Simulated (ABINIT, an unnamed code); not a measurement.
# Lattice dynamics of SnAs (Fm-3m) in two programs, part 2 of 4

How does SnAs (Fm-3m) vibrate, and is this structure a minimum?

ABINIT 10.8.3; DFT PBE, scalar-relativistic, plane waves, PseudoDojo norm-conserving pseudopotentials.

So far. Step 3 (Relaxation): The volume changes by +7.1 % in this run and stands +7.1 % from the first cell. Step 4 (Self-consistent run for the response): The cell stands at -0.77 GPa: the relaxation ran with a smoothed and higher cutoff, and the difference is a stress of the finite basis. The relaxed cell has a = 5.812 Å (conventional setting).

The database entry behind the starting cell differs from later determinations by our own check (an axis about 0.7 % short against later determinations), so it need not match the best structure at ambient conditions.

### 5. Zone-centre response

At q = 0 one unit cell holds all displacements. The response is solved for single atoms along the cell's directions, and symmetry skips those that follow from others. The crystal is treated as a metal, which screens a static field, so no field response is asked.

dfpt_gamma.abi

```

# common to the responses
getwfk_filepath "gso_WFK"
kptopt 2
nqpt 1
qpt 0.0 0.0 0.0
asr 0
chneut 0

# displacements
rfphon 1
rfatpol 1 2
rfdir 1 1 1
tolvrs 1.0d-10
prtwf 0
prtpot 1

# basis, mesh and filling
ecut 38.0
ngkpt 8 8 8
nshiftk 1
shiftk 0.0 0.0 0.0
istwfk *1
occopt 7
tsmear 0.01
nband 22
nstep 100
diemac 1000000.0
prtebands 0
prtgsr 0

# cell and atoms
acell 3*1.0 Angstrom
rprim 
    0.0 2.906180371 2.906180371
    2.906180371 0.0 2.906180371
    2.906180371 2.906180371 0.0
ntypat 2
znucl 50 33
natom 2
typat 1 2
xred 
    0.0 0.0 0.0
    0.5 0.5 0.5
pp_dirpath "./pseudo"
pseudos "Sn.upf, As.upf"
```

On the command line:

```console
$ OMP_NUM_THREADS=1 mpirun -n 16 abinit dfpt_gamma.abi > dfpt_gamma.log
```

Numbers of over 12 decimals in the logs are rounded to 6 here.

dfpt_gamma.abo, the main output file:

```text
[banners, grids, parts of the stress and lines that vanish by symmetry left out]
- input  file    -> dfpt_gamma.abi
- output file    -> dfpt_gamma.abo
- root for input  files -> dfpt_gammai
- root for output files -> dfpt_gammao

 Symmetries : space group Fm -3 m (#225); Bravais cF (face-center cubic)
================================================================================
 Values of the parameters that define the memory need of the present run (RF).
     intxc =       0      iscf =       7    lmnmax =       6     lnmax =       6
     mgfft =      45  mpssoang =       3    mqgrid =    3001     natom =       2
  nloc_mem =       1    nspden =       1   nspinor =       1    nsppol =       1
      nsym =      48    n1xccc =    2501    ntypat =       2    occopt =       7
   xclevel =       2
-    mband =          22        mffmem =           1         mkmem =          17
-   mkqmem =          17        mk1mem =          17           mpw =        3727
      nfft =       91125          nkpt =         260
- my_mband =          22
================================================================================
================================================================================

--------------------------------------------------------------------------------
------------- Echo of variables that govern the present computation ------------
--------------------------------------------------------------------------------
-
- outvars: echo of selected default values
-   iomode0 =  0 , fftalg0 =312 , wfoptalg0 =  0
-
- outvars: echo of global parameters not present in the input file
-  max_nthreads =    1
-
 -outvars: echo values of preprocessed input variables
 [... echo left out ...]
================================================================================

 chkinp: Checking input parameters for consistency.

[...]
== DATASET  1 ==================================================================
-   mpi_nproc: 16, omp_nthreads: 1 (-1 if OMP is not activated)

--- !DatasetInfo
iteration_state: {dtset: 1, }
dimensions: {natom: 2, nkpt: 260, mband: 22, nsppol: 1, nspinor: 1, nspden: 1, mpw: 3727, }
cutoff_energies: {ecut:  38.0, pawecutdg:  -1.0, }
electrons: {nelect:   2.90000000E+01, charge:   0.00000000E+00, occopt:   7.00000000E+00, tsmear:   1.00000000E-02, }
meta: {optdriver: 1, rfphon: 1, }
...

 mkfilename: getwfk from: gso_WFK

 Real(R)+Recip(G) space primitive vectors, cartesian coordinates (Bohr,Bohr^-1):
 R(1)=  0.0000000  5.4918850  5.4918850  G(1)= -0.0910434  0.0910434  0.0910434
 R(2)=  5.4918850  0.0000000  5.4918850  G(2)=  0.0910434 -0.0910434  0.0910434
 R(3)=  5.4918850  5.4918850  0.0000000  G(3)=  0.0910434  0.0910434 -0.0910434
 Unit cell volume ucvol=  3.3127929E+02 bohr^3
 Angles (23,13,12)=  6.00000000E+01  6.00000000E+01  6.00000000E+01 degrees
 setup1 : take into account q-point for computing boxcut.

 getcut: wavevector=  0.0000  0.0000  0.0000  ngfft=  45  45  45
         ecut(hartree)=     38.000   => boxcut(ratio)=   2.04155

--- Pseudopotential description ------------------------------------------------
- pspini: atom type   1  psp file is ./pseudo/Sn.upf

- pspini: atom type   2  psp file is ./pseudo/As.upf

   1.78523737E+03                                ecore*ucvol(ha*bohr**3)
--------------------------------------------------------------------------------

 ==>  initialize data related to q vector <==

 The list of irreducible perturbations for this q vector is:
    1)    idir= 1    ipert=   1
    2)    idir= 1    ipert=   2

[...]
The perturbation idir=   2  ipert=   1 is
 symmetric of a previously calculated perturbation.
 So, its SCF calculation is not needed.

 The perturbation idir=   3  ipert=   1 is
 symmetric of a previously calculated perturbation.
 So, its SCF calculation is not needed.

 The perturbation idir=   2  ipert=   2 is
 symmetric of a previously calculated perturbation.
 So, its SCF calculation is not needed.

 The perturbation idir=   3  ipert=   2 is
 symmetric of a previously calculated perturbation.
 So, its SCF calculation is not needed.

--------------------------------------------------------------------------------
 Perturbation wavevector (in red.coord.)   0.000000  0.000000  0.000000
 Perturbation : displacement of atom   1   along direction   1
 Found     4 symmetries that leave the perturbation invariant.

[...]
dfpt_looppert : total number of electrons, from k and k+q
  fully or partially occupied states are    2.900000E+01 and    2.900000E+01.
 Initialisation of the first-order wave-functions :
  ireadwf=   0

--- !BeginCycle
iteration_state: {dtset: 1, }
solver: {iscf: 7, nstep: 100, nline: 4, wfoptalg: 0, }
tolerances: {tolvrs: 1.00E-10, }
...

     iter   2DEtotal(Ha)        deltaE(Ha) residm    vres2
-ETOT  1   5.031200     -2.011E+04 2.543E+01 2.400E+02
 ETOT  2  0.661245     -4.370E+00 1.515E-01 2.428E+02
 ETOT  3  0.596720     -6.453E-02 8.530E-03 1.497E+01
 ETOT  4  0.595282     -1.437E-03 1.377E-03 2.509E+00
 ETOT  5  0.594548     -7.347E-04 3.400E-04 1.955E-03
[...]
At SCF step   10       vres2   =  5.89E-11 < tolvrs=  1.00E-10 =>converged.
[...]
Mean square residual over all n,k,spin=   67.949E-11; max=  71.608E-08

 Thirteen components of 2nd-order total energy (hartree) are
 1,2,3: 0th-order hamiltonian combined with 1st-order wavefunctions
     kin0=   2.59235066E+04 eigvalue=   2.13360072E+03  local=  -1.24178058E+04
 4,5,6: 1st-order hamiltonian combined with 1st and 0th-order wfs
 loc psp =  -5.15610576E+03  Hartree=   1.69103464E+03     xc=  -3.41830650E+02
 note that "loc psp" includes a xc core correction that could be resolved
 7,8,9: eventually, occupation + non-local contributions
    edocc=   3.62615499E+01     enl0=   3.08477588E+03   enl1=  -3.50629800E+04
 1-9 gives the relaxation energy (to be shifted if some occ is /=2.0)
   erelax=  -2.01095429E+04
 10,11,12 Non-relaxation  contributions : frozen-wavefunctions and Ewald
 fr.local=   2.31228299E+03 fr.nonlo=   1.75266123E+04  Ewald=   1.60171953E+02
 13,14 Frozen wf xc core corrections (1) and (2)
 frxc 1  =  -7.29040611E+02  frxc 2 =   8.40110782E+02
 Resulting in :
 2DEtotal=    0.5945469987E+00 Ha. Also 2DEtotal=    0.161784480224E+02 eV
    (2DErelax=   -2.0109542883E+04 Ha. 2DEnonrelax=    2.0110137430E+04 Ha)
    (  non-var. 2DEtotal :    5.9454770946E-01 Ha)

[...]
Perturbation wavevector (in red.coord.)   0.000000  0.000000  0.000000
 Perturbation : displacement of atom   2   along direction   1
 Found     4 symmetries that leave the perturbation invariant.

--------------------------------------------------------------------------------

--------------------------------------------------------------------------------

 dfpt_looppert : total number of electrons, from k and k+q
  fully or partially occupied states are    2.900000E+01 and    2.900000E+01.
 Initialisation of the first-order wave-functions :
  ireadwf=   0

--- !BeginCycle
iteration_state: {dtset: 1, }
solver: {iscf: 7, nstep: 100, nline: 4, wfoptalg: 0, }
tolerances: {tolvrs: 1.00E-10, }
...

     iter   2DEtotal(Ha)        deltaE(Ha) residm    vres2
-ETOT  1   11.385293082410     -5.906E+04 4.618E+01 3.040E+02
[...]
ETOT  9  0.582509     -1.455E-10 2.077E-07 7.216E-09
 ETOT 10  0.582509      3.856E-10 6.111E-08 6.797E-11

 At SCF step   10       vres2   =  6.80E-11 < tolvrs=  1.00E-10 =>converged.
[...]
Mean square residual over all n,k,spin=   39.491E-12; max=  61.111E-09

 Thirteen components of 2nd-order total energy (hartree) are
 1,2,3: 0th-order hamiltonian combined with 1st-order wavefunctions
     kin0=   6.05810156E+04 eigvalue=   6.52103033E+03  local=  -2.02867717E+04
 4,5,6: 1st-order hamiltonian combined with 1st and 0th-order wfs
 loc psp =  -9.54180503E+03  Hartree=   3.82002943E+03     xc=  -8.91944193E+02
 note that "loc psp" includes a xc core correction that could be resolved
 7,8,9: eventually, occupation + non-local contributions
    edocc=   3.57393937E+01     enl0=   9.29035771E+03   enl1=  -1.08597108E+05
 1-9 gives the relaxation energy (to be shifted if some occ is /=2.0)
   erelax=  -5.90694566E+04
 10,11,12 Non-relaxation  contributions : frozen-wavefunctions and Ewald
 fr.local=   4.59172093E+03 fr.nonlo=   5.42879011E+04  Ewald=   1.60171953E+02
 13,14 Frozen wf xc core corrections (1) and (2)
 frxc 1  =  -1.03392318E+03  frxc 2 =   1.06416828E+03
 Resulting in :
 2DEtotal=    0.5825085656E+00 Ha. Also 2DEtotal=    0.158508655699E+02 eV
    (2DErelax=   -5.9069456606E+04 Ha. 2DEnonrelax=    5.9070039114E+04 Ha)
    (  non-var. 2DEtotal :    5.8251125602E-01 Ha)

[...]
---- first-order wavefunction calculations are completed ----

 ==> Compute Derivative Database <==

 [... matrices left out ...]
  Phonon wavevector (reduced coordinates) :  0.00000  0.00000  0.00000
 Phonon energies in Hartree :
   2.301836E-05  2.301836E-05  2.301836E-05  3.401841E-04  3.401841E-04
   3.401841E-04
 Phonon frequencies in cm-1    :
-  5.051947E+00  5.051947E+00  5.051947E+00  7.466177E+01  7.466177E+01
-  7.466177E+01

== END DATASET(S) ==============================================================
================================================================================

 -outvars: echo values of variables after computation
            acell      1.8897261259E+00  1.8897261259E+00  1.8897261259E+00 Bohr
           etotal      5.8250856559E-01
            fcart      0.0000000000E+00  0.0000000000E+00  0.0000000000E+00
           strten      0.0000000000E+00  0.0000000000E+00  0.0000000000E+00
================================================================================
```

Numbers from this step:

```yaml
largest_acoustic_frequency_at_the_zone_centre_before_the_sum_rule: 5.05 cm⁻¹
highest_optical_zone_centre_mode_no_lo_to_term: 74.66 cm⁻¹
lowest_optical_zone_centre_mode: 74.66 cm⁻¹
```

The acoustic modes at Γ come out as far as 5.0 cm⁻¹ from zero, where they should vanish, a small numerical error.

### 6. Linear response on the mesh

Linear response treats each wavevector of the 2×2×2 mesh in the unit cell; the first-order potentials are kept for the electron-phonon matrix elements.

dfpt_q.abi

```
ndtset 2

# wavevectors
qpt1 0.5 0.0 0.0
qpt2 0.5 0.5 0.0

# displacements
getwfk_filepath "gso_WFK"
getwfq_filepath "gso_WFK"
kptopt 3
nqpt 1
rfphon 1
rfatpol 1 2
rfdir 1 1 1
tolvrs 1.0d-10
prtwf 0
prtpot 1

# basis, mesh and filling
ecut 38.0
ngkpt 8 8 8
nshiftk 1
shiftk 0.0 0.0 0.0
istwfk *1
occopt 7
tsmear 0.01
nband 22
nstep 100
diemac 1000000.0
prtebands 0
prtgsr 0

# cell and atoms
acell 3*1.0 Angstrom
rprim 
    0.0 2.906180371 2.906180371
    2.906180371 0.0 2.906180371
    2.906180371 2.906180371 0.0
ntypat 2
znucl 50 33
natom 2
typat 1 2
xred 
    0.0 0.0 0.0
    0.5 0.5 0.5
pp_dirpath "./pseudo"
pseudos "Sn.upf, As.upf"
```

On the command line:

```console
$ OMP_NUM_THREADS=1 mpirun -n 16 abinit dfpt_q.abi > dfpt_q.log
```

dfpt_q.abo, the main output file:

```text
[banners, grids, parts of the stress and lines that vanish by symmetry left out]
- input  file    -> dfpt_q.abi
- output file    -> dfpt_q.abo
- root for input  files -> dfpt_qi
[...]
DATASET    1 : space group Fm -3 m (#225); Bravais cF (face-center cubic)
[...]
nfft =       91125          nkpt =         512
[...]
DATASET    2 : space group Fm -3 m (#225); Bravais cF (face-center cubic)
[...]
nfft =       91125          nkpt =         512
[...]
== DATASET  1 ==================================================================
[...]
cutoff_energies: {ecut:  38.0, pawecutdg:  -1.0, }
[...]
Perturbation : displacement of atom   1   along direction   1
[...]
-ETOT  1   9.559934     -2.038E+04 2.547E+01 9.561E+03
 ETOT  2   4.621229     -4.939E+00 9.138E-01 1.391E+03
 ETOT  3   4.483492     -1.377E-01 9.896E-01 9.510E+00
 ETOT  4   4.482227     -1.265E-03 1.207E-01 1.065E+00
 ETOT  5   4.481969     -2.586E-04 6.511E-01 9.283E-02
[...]
At SCF step   12       vres2   =  4.55E-11 < tolvrs=  1.00E-10 =>converged.
[...]
Perturbation : displacement of atom   1   along direction   2
[...]
-ETOT  1   7.125837     -2.012E+04 2.545E+01 4.487E+02
[...]
At SCF step   11       vres2   =  8.51E-12 < tolvrs=  1.00E-10 =>converged.
[...]
Perturbation : displacement of atom   2   along direction   1
[...]
-ETOT  1   14.111350087014     -5.938E+04 4.675E+01 8.863E+03
[...]
At SCF step   12       vres2   =  5.03E-12 < tolvrs=  1.00E-10 =>converged.
[...]
Perturbation : displacement of atom   2   along direction   2
[...]
-ETOT  1   13.328838251076     -5.908E+04 4.635E+01 5.639E+02
[...]
At SCF step   11       vres2   =  3.85E-12 < tolvrs=  1.00E-10 =>converged.
[...]
Phonon wavevector (reduced coordinates) :  0.50000  0.00000  0.00000
 Phonon energies in Hartree :
[...]
Phonon frequencies in cm-1    :
-  9.844570E+01  9.844570E+01  1.201557E+02  1.201557E+02  1.313558E+02
-  1.411809E+02
[...]
== DATASET  2 ==================================================================
[...]
cutoff_energies: {ecut:  38.0, pawecutdg:  -1.0, }
[...]
- 33.00000  15.00000  171031                  znucl, zion, pspdat
[...]
Perturbation : displacement of atom   1   along direction   1
[...]
-ETOT  1   5.731205     -2.029E+04 2.545E+01 2.063E+02
[...]
At SCF step   12       vres2   =  6.47E-12 < tolvrs=  1.00E-10 =>converged.
[...]
Perturbation : displacement of atom   2   along direction   1
[...]
-ETOT  1   12.890515051053     -5.927E+04 4.953E+01 1.244E+03
[...]
ETOT 11   2.006412     -1.019E-10 1.414E+00 1.597E-09
 ETOT 12   2.006412      1.019E-10 2.531E-01 1.656E-11
 At SCF step   12       vres2   =  1.66E-11 < tolvrs=  1.00E-10 =>converged.
[...]
Phonon wavevector (reduced coordinates) :  0.50000  0.50000  0.00000
 Phonon energies in Hartree :
[...]
Phonon frequencies in cm-1    :
-  3.975934E+01  3.975934E+01  5.694290E+01  9.639682E+01  9.639682E+01
-  1.373799E+02
[...]
strten1     0.0000000000E+00  0.0000000000E+00  0.0000000000E+00
           strten2     0.0000000000E+00  0.0000000000E+00  0.0000000000E+00
================================================================================
```

Read from the output:

```
lowest mode on the q mesh (acoustic ones at the zone centre apart) : 39.76 cm⁻¹
```

Frequencies (cm⁻¹) before the sum rule at the irreducible wavevectors but Γ, which is solved apart; negative means imaginary. Frequencies by wavevector:

```
q (fractions)  star  mode 1  mode 2  mode 3  mode 4  mode 5  mode 6
      0.5 0 0     4   98.45   98.45   120.2   120.2   131.4   141.2
    0.5 0.5 0     3   39.76   39.76   56.94    96.4    96.4   137.4
```

(Continued in part 3 of 4.)

[Host names and launcher messages were left out of these logs when they were recorded.]

[Logs are printed without paths, hosts, clocks, repeated set-up lines and the standing remarks that a program may print on its own settings, such as how far it seeks lower states.]

[Hosts, paths, dates, database ids (printed as entryN), source tags and the programs' standing remarks are cut or masked in the printed files.]
